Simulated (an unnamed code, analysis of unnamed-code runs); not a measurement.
# F_O under the (001) surface of Ba2ZrO4: energy against depth

Question: does neutral F_O prefer the (001) surface of Ba2ZrO4 or the inside, and by how much? The same defect is put at one site in each of several layers from the top towards the middle of one slab. Model: a cell of 56 host atoms with 1 O taken out and 1 F put in.

Program: the unnamed code. Level of theory: plane-wave PAW DFT, PBE; a slab with vacuum, neutral defects. Results are calculated unless marked as measured.

In doubt: warnings of the run leave room for a lower electronic state (step 4), so energies may not be the lowest and differences between runs may mislead.

## 1. The structure

The cell holds 56 atoms: 16 Ba, 8 Zr, 31 O and 1 F. Cell: a = 8.407 Å, b = 8.407 Å, c = 24.000 Å, α = 90.0°, β = 90.0°, γ = 90.0°. It derives from Ba2ZrO4 (space group I4/mmm), repeated 2×2×1. Vacuum lies along c. Nearest the centre at fractional (0.500, 0.465, 0.728): F8 at 0.00 Å, Zr5 at 2.09 Å, Ba1 at 2.67 Å, Ba29 at 2.70 Å, O9 at 2.91 Å, O38 at 2.96 Å, O10 at 2.97 Å, O23 at 3.03 Å.

Coordinates:

```xyz
56
Lattice="8.4071 0.0000 0.0000 0.0000 8.4071 0.0000 0.0000 0.0000 24.0000" Properties=species:S:1:pos:R:3
Ba    2.2369    2.0975   17.3904
Ba    4.2019    4.2952    6.6133
Ba    4.2022    4.1758   10.6279
Ba    2.0637    2.0980   13.3729
Zr    4.2090    4.2070   15.4108
Zr    2.1081    2.0883    8.5905
O     1.8106    2.0942    6.5256
F     4.2032    3.9064   17.4756
O     4.1274    2.0978   15.2029
O     2.1071    4.2858   15.4114
O     4.2147    4.3903   13.2641
O     2.2885    2.0824   10.7372
O     2.2153    4.1902    8.5890
O     4.2021    1.9759    8.3849
Ba    1.9975    6.3012   17.3851
Ba    4.2022    8.2617    6.6074
Ba    4.2020    8.4409   10.6310
Ba    2.1263    6.3011   13.3758
Zr    4.2090    8.3952   15.4108
Zr    2.0925    6.2919    8.5905
O     2.3904    6.2983    6.5258
O     4.2054    8.6964   17.4757
O     4.2918    6.3013   15.6210
O     2.1071    8.3185   15.4128
O     4.2129    8.2110   13.2647
O     1.9131    6.2846   10.7377
O     1.9841    8.3938    8.5899
O     4.2020    6.4022    8.7944
Ba    6.2011    2.0976   17.3853
Ba    8.4060    4.0583    6.6075
Ba    8.4053    4.2368   10.6309
Ba    6.3295    2.0979   13.3754
Zr    8.4125    4.1917   15.4108
Zr    6.2959    2.0884    8.5906
O     6.5941    2.0946    6.5259
O     8.4088    4.4925   17.4757
O     8.4954    2.0977   15.6208
O     6.3107    4.1150   15.4128
O     8.4164    4.0075   13.2647
O     6.1167    2.0811   10.7378
O     6.1876    4.1903    8.5897
O     8.4055    2.1987    8.7942
Ba    6.4406    6.3010   17.3901
Ba    8.4055    8.4984    6.6134
Ba    8.4055    8.3801   10.6277
Ba    6.2670    6.3011   13.3731
Zr    8.4125    8.4106   15.4109
Zr    6.3118    6.2919    8.5904
O     6.0139    6.2980    6.5256
O     8.4067    8.1100   17.4757
O     8.3309    6.3013   15.2031
O     6.3106    8.4894   15.4112
O     8.4183    8.5939   13.2642
O     6.4919    6.2859   10.7372
O     6.4189    8.3937    8.5891
O     8.4056    6.1795    8.3848
```

The cell's shortest repeat is 8.4 Å.

## 2. The clean slab

The slab is cut stoichiometric, symmetric and without a dipole, at the in-plane lattice of the database's bulk structure, and all its atoms relax. Miller indices refer to pymatgen's conventional standard cell, whose axes can be ordered otherwise than in the space-group symbol.

Input file slab/input.yaml:

```yaml
crystal:
  lattice:
    - [4.203543, 0.0, 0.0]
    - [0.0, 4.203543, 0.0]
    - [0.0, 0.0, 24.0]
  atoms:
    - { symbol: Ba, position: [0.5, 0.5, 0.7243454] }
    - { symbol: Ba, position: [1.0, 1.0, 0.2756546] }
    - { symbol: Ba, position: [1.0, 1.0, 0.4419154] }
    - { symbol: Ba, position: [0.5, 0.5, 0.5580846] }
    - { symbol: Zr, position: [1.0, 1.0, 0.641215] }
    - { symbol: Zr, position: [0.5, 0.5, 0.358785] }
    - { symbol: O, position: [0.5, 0.5, 0.2704517] }
    - { symbol: O, position: [1.0, 1.0, 0.7295483] }
    - { symbol: O, position: [1.0, 0.5, 0.641215] }
    - { symbol: O, position: [0.5, 1.0, 0.641215] }
    - { symbol: O, position: [1.0, 1.0, 0.5528817] }
    - { symbol: O, position: [0.5, 0.5, 0.4471183] }
    - { symbol: O, position: [0.5, 1.0, 0.358785] }
    - { symbol: O, position: [1.0, 0.5, 0.358785] }
basis:
  ecutwfc: 420
  xc_grid: 2
hamiltonian:
  xc: pbe
  pseudopotentials: { kind: paw, paw: { folder: soft_1 } }
kpoints:
  mp_grid: { grid: [4, 4, 1] }
scf:
  occupations: { method: fermi_dirac, width: 0.01 }
  max_iter: 80
relax:
  f_tol: 0.01
  max_steps: 100
  random_displacement: { amplitude: 0.03, seed: 4894 }
output:
  forces: true
  eigenvalues: true
```

Run with:

```console
$ dft run input.yaml --threads 32 --pin off --max-ram 84787MiB --backend cuda --events-out ev --progress --plain --runs-dir out --max-vram 78GiB
```

Log:

```text
[...]
Engine: dft, aarch64-unknown-linux-gnu
[...]
Pseudopotential: Ba, paw, valence charge 10, recommended cutoff 420 eV (normal), soft_1/Ba.paw
Pseudopotential: Zr, paw, valence charge 12, recommended cutoff 420 eV (normal), soft_1/Zr.paw
Pseudopotential: O, paw, valence charge 6, recommended cutoff 420 eV (normal), soft_1/O.paw
Functional definition: PBE
[...]
Crystal: 14 atoms, lattice volume = 424.075 Å³
Basis set: ecut = 420 eV, 8189 PW (Γ), exchange–correlation on 60×60×324 points (8 copies of the dense FFT grid, shifted against one another)
Bands: 70, of which v1, the nominal top of the filled ones, is band 56 counted from 1 (55 counted from 0)
[...]
k-points: 10 of 16 (time reversal used)
[...]
preconditioner: auto → Resta (q_TF=auto, 2.185 Å⁻¹)  ε∞=3.2  [insulator: Δε(μ)=2.540 eV  Ē_g=11.472 eV  σ=0.010 eV  W_gap=1.00  n_scr=88 (ndim 8)  ℏωp=16.9 eV  f_vac=0.408  D(μ)=0.00/eV (n_scr^D=0)  ε [...]
[...]
SCF 2 converged in 7 iterations: F = -36728.047303 eV  dr2 = 7.29e-6
[...]
SCF 4 converged in 7 iterations: F = -36728.408872 eV  dr2 = 2.64e-8
[...]
relax step   9: F+E_penalty+E_count = -36728.40833424 eV  Δ(F+E_penalty+E_count) = +1.443e-3 eV  max|allowed force component| = 3.527e-2 eV/Å  Δτ_max = 0.0585 Å  (9 SCF iters, rejected (line search))
[...]
relax step  10: F+E_penalty+E_count = -36728.40984386 eV  Δ(F+E_penalty+E_count) = -6.635e-5 eV  max|allowed force component| = 7.032e-3 eV/Å  Δτ_max = 0.0085 Å  (8 SCF iters, accepted)
[...]
relax step  12: F+E_penalty+E_count = -36728.40987151 eV  Δ(F+E_penalty+E_count) = -2.765e-5 eV  max|allowed force component| = 9.388e-3 eV/Å  Δτ_max = 0.0075 Å  (6 SCF iters, accepted)
[...]
--- Band table (eV; the first three rows and the last of 10) ---
[...]
--- Relaxed structure (12 steps of the walk, 9 accepted, 0 SCFs on fresh bases) ---
[...]
```

Wall time 7.5 s (1 × NVIDIA GB200 with 32 threads of Arm Neoverse V2, shared host); peak memory 1 GiB.

Step by step:

```csv
step,energy less that of the first step (eV),largest force component (eV/Å)
1,0.0000,0.7256
2,0.2915,1.8671
3,-0.0693,0.0448
4,-0.0701,0.0193
5,-0.0703,0.0294
6,-0.0704,0.0192
7,-0.0710,0.0049
8,-0.0710,0.0049
9,-0.0695,0.0353
10,-0.0710,0.0070
11,-0.0710,0.0169
12,-0.0711,0.0094
```

Relaxation steps 2, 9, 11 were tried and not accepted.

The atoms that moved most (Å, from the sites as typed, ahead of the random displacement, the mean shift of all atoms taken out):

```csv
atom,dx,dy,dz,length
Ba2,0.000,-0.094,0.008,0.094
Ba1,0.006,-0.091,-0.008,0.092
O7,0.001,0.085,0.020,0.088
O8,-0.006,0.082,-0.020,0.085
O12,0.000,0.027,0.019,0.033
O11,-0.002,0.026,-0.019,0.032
Zr6,0.000,-0.017,-0.023,0.028
Zr5,0.001,-0.016,0.022,0.028
```

The relaxed structure:

```xyz
14
Lattice="4.2035 0.0000 0.0000 0.0000 4.2035 0.0000 0.0000 0.0000 24.0000" Properties=species:S:1:pos:R:3
Ba    2.1098    2.0020   17.3765
Ba    4.2051    4.1013    6.6243
Ba    4.2055    4.1797   10.6249
Ba    2.1048    2.0783   13.3774
Zr    4.2065    4.1785   15.4123
Zr    2.1038    2.0765    8.5890
O     2.1043    2.1786    6.5118
O     4.1995    4.2772   17.4895
O     4.2041    2.0982   15.4069
O     2.1029    4.2025   15.4120
O     4.2032    4.2208   13.2507
O     2.1040    2.1205   10.7504
O     2.1041    4.2007    8.5947
O     4.2057    2.1019    8.5891
```

With the common shift taken out, atoms move by up to 0.09 Å from the bulk-cut sites, and by up to 0.02 Å along the normal.

On a dense mesh the slab's energy differs by under 1 meV an atom, so the sampling is kept; the layers are compared at one sampling, where most of this error should cancel, which was not tested.

## 3. Does the supercell reconstruct?

The clean supercell is relaxed from displaced atoms, since a reconstruction that only the larger cell allows would otherwise be counted to the defect.

Input file pristine.relax/input.yaml:

```yaml
crystal:
  lattice:
    - [8.407086, 0.0, 0.0]
    - [0.0, 8.407086, 0.0]
    - [0.0, 0.0, 24.0]
  atoms:
    - { symbol: Ba, position: [0.25095967, 0.23812688, 0.72402134] }
    - { symbol: Ba, position: [0.50018659, 0.4878381, 0.27601372] }
    - { symbol: Ba, position: [0.50022728, 0.49716389, 0.44270554] }
    - { symbol: Ba, position: [0.25036284, 0.24721309, 0.55739005] }
[... 46 atom lines left out ...]
    - { symbol: O, position: [1.00006263, 0.74957144, 0.64195352] }
    - { symbol: O, position: [0.75013419, 0.99988049, 0.64216718] }
    - { symbol: O, position: [0.99996214, 1.00204831, 0.55211168] }
    - { symbol: O, position: [0.75026529, 0.75222906, 0.4479327] }
    - { symbol: O, position: [0.75027621, 0.99966411, 0.35811085] }
    - { symbol: O, position: [1.00025567, 0.75001086, 0.3578791] }
basis:
  ecutwfc: 420
  xc_grid: 2
hamiltonian:
  xc: pbe
  pseudopotentials: { kind: paw, paw: { folder: soft_1 } }
kpoints:
  mp_grid: { grid: [2, 2, 1] }
scf:
  occupations: { method: fermi_dirac, width: 0.01 }
  max_iter: 80
output:
  forces: true
relax:
  f_tol: 0.015
  max_steps: 80
  random_displacement: { amplitude: 0.05, seed: 4903 }
```

Log:

```text
[...]
Crystal: 56 atoms, lattice volume = 1696.298 Å³
Basis set: ecut = 420 eV, 33125 PW (Γ), exchange–correlation on 120×120×324 points (8 copies of the dense FFT grid, shifted against one another)
Bands: 280, of which v1, the nominal top of the filled ones, is band 224 counted from 1 (223 counted from 0)
[...]
k-points: 4
[...]
SCF 2 converged in 7 iterations: F = -146912.795081 eV  dr2 = 1.45e-5
[...]
SCF 3 converged in 10 iterations: F = -146913.621851 eV  dr2 = 3.54e-8
[...]
SCF 4 converged in 9 iterations: F = -146913.648786 eV  dr2 = 7.03e-8
[...]
relax step   9: F+E_penalty+E_count = -146913.74335737 eV  Δ(F+E_penalty+E_count) = +7.874e-2 eV  max|allowed force component| = 2.982e-1 eV/Å  Δτ_max = 0.1693 Å  (9 SCF iters, dr2 threshold 4.20e-7 e [...]
[...]
relax step  10: F+E_penalty+E_count = -146913.82452927 eV  Δ(F+E_penalty+E_count) = -2.429e-3 eV  max|allowed force component| = 1.402e-2 eV/Å  Δτ_max = 0.0247 Å  (10 SCF iters, accepted)
[...]
relax step  12: F+E_penalty+E_count = -146913.82469815 eV  Δ(F+E_penalty+E_count) = -1.689e-4 eV  max|allowed force component| = 1.297e-2 eV/Å  Δτ_max = 0.0088 Å  (7 SCF iters, accepted)
[...]
--- Relaxed structure (12 steps of the walk, 9 accepted, 0 SCFs on fresh bases) ---
[...]
```

Elapsed: 11 s, on 1 × NVIDIA GB200 with 32 threads; peak memory 1.5 GiB.

Atoms end at most 0.37 Å from the small cell's positions: the larger cell lets the slab distort, and the defects are built on the new structure.

## 4. The defect, layer by layer

Each layer's defect is relaxed from random displacements. Layer 1 is shown in full.

Input file layer1_M1.relax/input.yaml:

```yaml
crystal:
  lattice:
    - [8.407086, 0.0, 0.0]
    - [0.0, 8.407086, 0.0]
    - [0.0, 0.0, 24.0]
  atoms:
    - { symbol: Ba, position: [0.26607464, 0.24948775, 0.72460132] }
    - { symbol: Ba, position: [0.49981042, 0.51089905, 0.2755554] }
    - { symbol: Ba, position: [0.49984118, 0.49670082, 0.44283036] }
    - { symbol: Ba, position: [0.24546651, 0.24955149, 0.55720337] }
    - { symbol: Zr, position: [0.50064367, 0.50041651, 0.64211541] }
    - { symbol: Zr, position: [0.25075847, 0.24839539, 0.35793578] }
    - { symbol: O, position: [0.21536028, 0.24909942, 0.27190105] }
    - { symbol: F, position: [0.49996476, 0.46465042, 0.72815059] }
    - { symbol: O, position: [0.49094338, 0.24953195, 0.63345569] }
    - { symbol: O, position: [0.25063178, 0.50978293, 0.64214135] }
    - { symbol: O, position: [0.50132433, 0.52221, 0.55267183] }
    - { symbol: O, position: [0.27221239, 0.2476918, 0.44738413] }
    - { symbol: O, position: [0.2635048, 0.49841062, 0.3578737] }
    - { symbol: O, position: [0.49982297, 0.23503021, 0.34936948] }
    - { symbol: Ba, position: [0.23759505, 0.74950769, 0.72438056] }
    - { symbol: Ba, position: [0.49983506, 0.98270589, 0.27531034] }
    - { symbol: Ba, position: [0.49981386, 1.00402795, 0.44295922] }
    - { symbol: Ba, position: [0.2529164, 0.74949631, 0.5573265] }
    - { symbol: Zr, position: [0.50064911, 0.99858222, 0.64211802] }
    - { symbol: Zr, position: [0.24889349, 0.74840846, 0.35793842] }
    - { symbol: O, position: [0.2843352, 0.74917118, 0.27190747] }
    - { symbol: O, position: [0.50022228, 1.03441141, 0.72815233] }
    - { symbol: O, position: [0.51049952, 0.74951684, 0.65087545] }
    - { symbol: O, position: [0.25063651, 0.98946779, 0.64220188] }
    - { symbol: O, position: [0.50110829, 0.97667313, 0.55269714] }
    - { symbol: O, position: [0.22756045, 0.7475326, 0.44740357] }
    - { symbol: O, position: [0.23600185, 0.99841437, 0.35791089] }
    - { symbol: O, position: [0.49981117, 0.76152134, 0.36643215] }
    - { symbol: Ba, position: [0.73760514, 0.24950595, 0.72438615] }
    - { symbol: Ba, position: [0.99986816, 0.48272878, 0.2753112] }
    - { symbol: Ba, position: [0.99979342, 0.50395209, 0.44295504] }
    - { symbol: Ba, position: [0.75287298, 0.24954324, 0.55730714] }
    - { symbol: Zr, position: [1.00064893, 0.49858737, 0.64211565] }
    - { symbol: Zr, position: [0.74888512, 0.2484067, 0.35794051] }
    - { symbol: O, position: [0.78435463, 0.24914826, 0.27191297] }
    - { symbol: O, position: [1.00020847, 0.53437579, 0.72815352] }
    - { symbol: O, position: [1.01050426, 0.24951414, 0.65086617] }
    - { symbol: O, position: [0.75064031, 0.48946514, 0.64219834] }
    - { symbol: O, position: [1.00111246, 0.47668336, 0.55269429] }
    - { symbol: O, position: [0.72756227, 0.24753958, 0.44740626] }
    - { symbol: O, position: [0.73600109, 0.49842134, 0.3579048] }
    - { symbol: O, position: [0.99981309, 0.26152695, 0.36642606] }
    - { symbol: Ba, position: [0.76608725, 0.74948971, 0.72458577] }
    - { symbol: Ba, position: [0.9998172, 1.01086675, 0.27555721] }
    - { symbol: Ba, position: [0.99981512, 0.99678688, 0.44282032] }
    - { symbol: Ba, position: [0.74543913, 0.74950302, 0.55721368] }
    - { symbol: Zr, position: [1.00064187, 1.00042022, 0.64212137] }
    - { symbol: Zr, position: [0.7507679, 0.74839898, 0.35793462] }
    - { symbol: O, position: [0.7153417, 0.74912796, 0.27190032] }
    - { symbol: O, position: [0.99994828, 0.96465665, 0.72815594] }
    - { symbol: O, position: [0.99093533, 0.74952775, 0.63346286] }
    - { symbol: O, position: [0.75062669, 1.00978908, 0.64213373] }
    - { symbol: O, position: [1.00132795, 1.02221542, 0.55267483] }
    - { symbol: O, position: [0.77219821, 0.7476877, 0.44738145] }
    - { symbol: O, position: [0.76350725, 0.99840977, 0.35788048] }
    - { symbol: O, position: [0.99982055, 0.73503874, 0.3493674] }
basis:
  ecutwfc: 420
  xc_grid: 2
hamiltonian:
  xc: pbe
  pseudopotentials: { kind: paw, paw: { folder: soft_1 } }
kpoints:
  mp_grid: { grid: [2, 2, 1] }
magnetization:
  spin_polarized: true
  initial_magnetization: 1
  spin_locking: { lock_magnetization: hard }
scf:
  occupations: { method: fermi_dirac, width: 0.01 }
  max_iter: 100
output:
  forces: true
relax:
  f_tol: 0.03
  max_steps: 90
  random_displacement: { amplitude: 0.05, seed: 4895 }
```

Log:

```text
[...]
Crystal: 56 atoms, lattice volume = 1696.298 Å³
Basis set: ecut = 420 eV, 33125 PW (Γ), exchange–correlation on 120×120×324 points (8 copies of the dense FFT grid, shifted against one another)
[...]
spin=Collinear: Resta preconditioning applied to the charge; magnetization (m = ρ↑ − ρ↓) channel mixes plain (no charge-response kernel on spin).
SCF iter   3: F=—  HF=-147150.085897 eV  |F-HF|=—  |Δ(HF+E_count)|=    3.64e1  Δρ=8.09e-3 (↑8.09e-3 ↓7.78e-3)  dr2=3.83e0  dr2_m=1.14e-2  M=1.000 μB ∫|m|=1.075 μB  β_m=0.58  ethr=3.10e-3  ⟨swp⟩=6.9  H [...]
[...]
SCF iter  12: F=-147153.373334 eV  HF=-147153.373334 eV  |F-HF|=1.22e-7  |Δ(HF+E_count)|=   2.01e-5  Δρ=7.79e-6 (↑7.57e-6 ↓7.79e-6)  dr2=4.97e-6  dr2_m=2.70e-8  M=1.000 μB ∫|m|=1.052 μB  ethr=4.84e-9  [...]
SCF 1 converged in 12 iterations: F = -147153.373334 eV  dr2 = 4.97e-6
[...]
relax step   1: F+E_penalty+E_count = -147153.37333426 eV  Δ(F+E_penalty+E_count) = +0.000e0 eV  max|allowed force component| = 4.056e0 eV/Å  Δτ_max = 0.0000 Å  (12 SCF iters, dr2 threshold 2.25e-5 eV [...]
[...]
relax step   9: F+E_penalty+E_count = -147154.85875541 eV  Δ(F+E_penalty+E_count) = -8.741e-4 eV  max|allowed force component| = 2.272e-2 eV/Å  Δτ_max = 0.0249 Å  (7 SCF iters, accepted)
[...]
--- Relaxed structure (9 steps of the walk, 8 accepted, 0 SCFs on fresh bases) ---
[...]
```

It took 25 s on 1 × NVIDIA GB200 with 32 threads; peak memory 1.6 GiB.

(Part 1 of 2 ends here.)

[Logs are printed without paths, hosts, clocks, repeated set-up lines and the standing remarks that a program may print on its own settings, such as how far it seeks lower states.]

[Hosts, paths, dates, database ids (printed as entryN), source tags and the programs' standing remarks are cut or masked in the printed files.]

[Maps of the electrostatic potential energy from the unnamed code leave out the sawtooth potential of an applied field or a dipole correction, so their vacuum need not be flat.]
